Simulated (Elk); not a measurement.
**Does KMnF3 carry moments in Elk?**

Wanted: the moments of KMnF3 and the energy gained by spin polarisation.

Program: Elk 11.2.3 (patched build). Level of theory: PBE with U = 3.30 eV, J = 0.90 eV on Mn d; all-electron APW+lo, Dirac cores, scalar-relativistic bands. Results are calculated unless marked as measured.

Most raw output is cut from this account.

### 1. Set-up

It takes space group Pm-3m (No. 221, cubic). The conventional cell has a = 4.189 Å, b = 4.189 Å, c = 4.189 Å, α = 90.00°, β = 90.00°, γ = 90.00°. Nearest to K lie 12 F at 2.96 Å. Nearest to Mn lie 6 F at 2.09 Å. Nearest to F lie 2 Mn at 2.09 Å and 4 K at 2.96 Å. Farther neighbours and most contacts between anions are not listed.

### 2. Run 1 (ferro +)

The parallel start comes first: it fits the smallest cell, keeps the most symmetry and shows whether parallel moments form. A Hubbard U of customary size acts on the open shell; it was not fitted to this crystal.

Moments are seeded by fields in the spheres (the last three columns under atoms), set against the wanted direction and reduced each loop.

Input file elk.in:

```
tasks
  0

xctype
  20

rgkmax
  7.0

nempty
  12

swidth
  0.003

reducebf
  0.6

epsengy
  1e-05

maxscl
  100

lmaxi
  3

spinpol
  .true.

sppath
  './'

avec
  7.91662965389 0.00000000000 0.00000000000
  0.00000000000 7.91662965389 0.00000000000
  0.00000000000 0.00000000000 7.91662965389

atoms
  3
  'K.in'
  1
  0.5000000000 0.5000000000 0.5000000000   0.000000 0.000000 0.000000
  'Mn.in'
  1
  0.0000000000 0.0000000000 0.0000000000   0.000000 0.000000 -0.450000
  'F.in'
  3
  0.5000000000 0.0000000000 0.0000000000   0.000000 0.000000 0.000000
  0.0000000000 0.5000000000 0.0000000000   0.000000 0.000000 0.000000
  0.0000000000 0.0000000000 0.5000000000   0.000000 0.000000 0.000000

ngridk
  6 6 6

dft+u
  1 1
  2 2 0.121273 0.033074
```

The run is started by

```sh
> OMP_NUM_THREADS=2 elk
```

Run time: 13 min. Hardware: 2 threads of Intel Xeon Platinum 8488C (Sapphire Rapids), shared host; peak memory 0.21 GiB.

Spin moment in the muffin-tin sphere by atom:

| atom | spin moment in the muffin-tin sphere (μB) |
| --- | --- |
| K1 | 0.00 |
| Mn2 | 4.52 |
| F3 | 0.06 |
| F4 | 0.06 |
| F5 | 0.06 |

Numbers from this step:

```
density of states at the Fermi level : 3.00e-6 states/eV/cell
moment between the spheres           : 0.2934 μB
magnetization                        : 5.000 μB
final state                          : ferromagnetic
```

After 20 cycles the largest moment stands at 4.52 μB.

### 3. Order 2, typed as no spin polarisation

This run holds no moments, which gives a state to set the others against.

elk.in, as its differences from that of step 2:

```diff
@@ -15,5 +15,2 @@
 
-reducebf
-  0.6
-
 epsengy
@@ -26,5 +23,2 @@
   3
-
-spinpol
-  .true.
 
@@ -45,3 +39,3 @@
   1
-  0.0000000000 0.0000000000 0.0000000000   0.000000 0.000000 -0.450000
+  0.0000000000 0.0000000000 0.0000000000   0.000000 0.000000 0.000000
   'F.in'
```

The run is started by

```sh
> OMP_NUM_THREADS=2 elk
```

The job ended after 98 s (2 threads; peak memory 0.2 GiB).

Numbers from this step:

| Item | Value |
| --- | --- |
| density of states at the Fermi level | 6.755 states/eV/cell |
| final state | non-magnetic (no spin polarisation) |

It lies 3860 meV a seeded atom over the first start.

### 4. A faulty input

A slip in the input shows what the program catches and what it lets pass.

elk.in, as its differences from that of step 2:

```diff
@@ -22,3 +22,3 @@
 maxscl
-  100
+  50
 
@@ -32,2 +32,5 @@
   './'
+
+scale
+  1.88972612
```

The run is started by

```sh
> OMP_NUM_THREADS=2 elk
```

It took 5 min on 2 threads; peak memory 0.58 GiB.

The run was cut off at its time limit.

The fault put into the input: lattice vectors scaled to bohr twice.

The vectors were already in bohr, so the added factor sets the atoms 1.89 times too far apart.

### 5. The states side by side

These are free energies at a smearing of 0.0816 eV, so its entropy term is in the differences. They are divided by the number of seeded atoms, so that cells of unlike size compare.

Orders:

| start | final state | typed order kept | energy over the lowest (meV a seeded atom) | largest sphere moment (μB) | net moment (μB a primitive cell) | DOS at the Fermi level (states/eV a primitive cell) | mesh matched | CPU time (s) |
| --- | --- | --- | --- | --- | --- | --- | --- | --- |
| ferro + | ferromagnetic | yes | 0 | 4.518 | 5 | 0 | yes | 1475 |
| no spin polarisation | non-magnetic | - | 3860 | 0 | 0 | 6.755 | yes | 191.8 |

### 6. Results

```
lower run                               : with moments
largest site moment                     : 4.52 μB
run without spin seeds, over the lowest : 3860 meV a seeded atom
```

What this shows: The crystal holds moments, up to 4.52 μB, and gains 3860 meV a seeded atom by them. Under a U a spinless open shell is left with part-filled orbitals, which the U penalises, so its energy is no clean measure of what the moments gain. No antiferromagnetic order was tried, so the session says nothing on how the moments order. With a GGA and lmaxo under 10 this build's totals carry angular errors that reach some ten meV an atom in oxides, so smaller differences are in doubt.

[Logs and program files are shortened in this print: banners, set-up blocks, solver, clock and traceback lines can be left out without a mark of their own.]

[Logs are printed without paths, hosts, clocks, repeated set-up lines and the standing remarks that a program may print on its own settings, such as how far it seeks lower states.]

[Hosts, paths, dates, database ids (printed as entryN), source tags and the programs' standing remarks are cut or masked in the printed files.]

[Where a cell is said to come from a database of computed structures, the database is the Materials Project.]
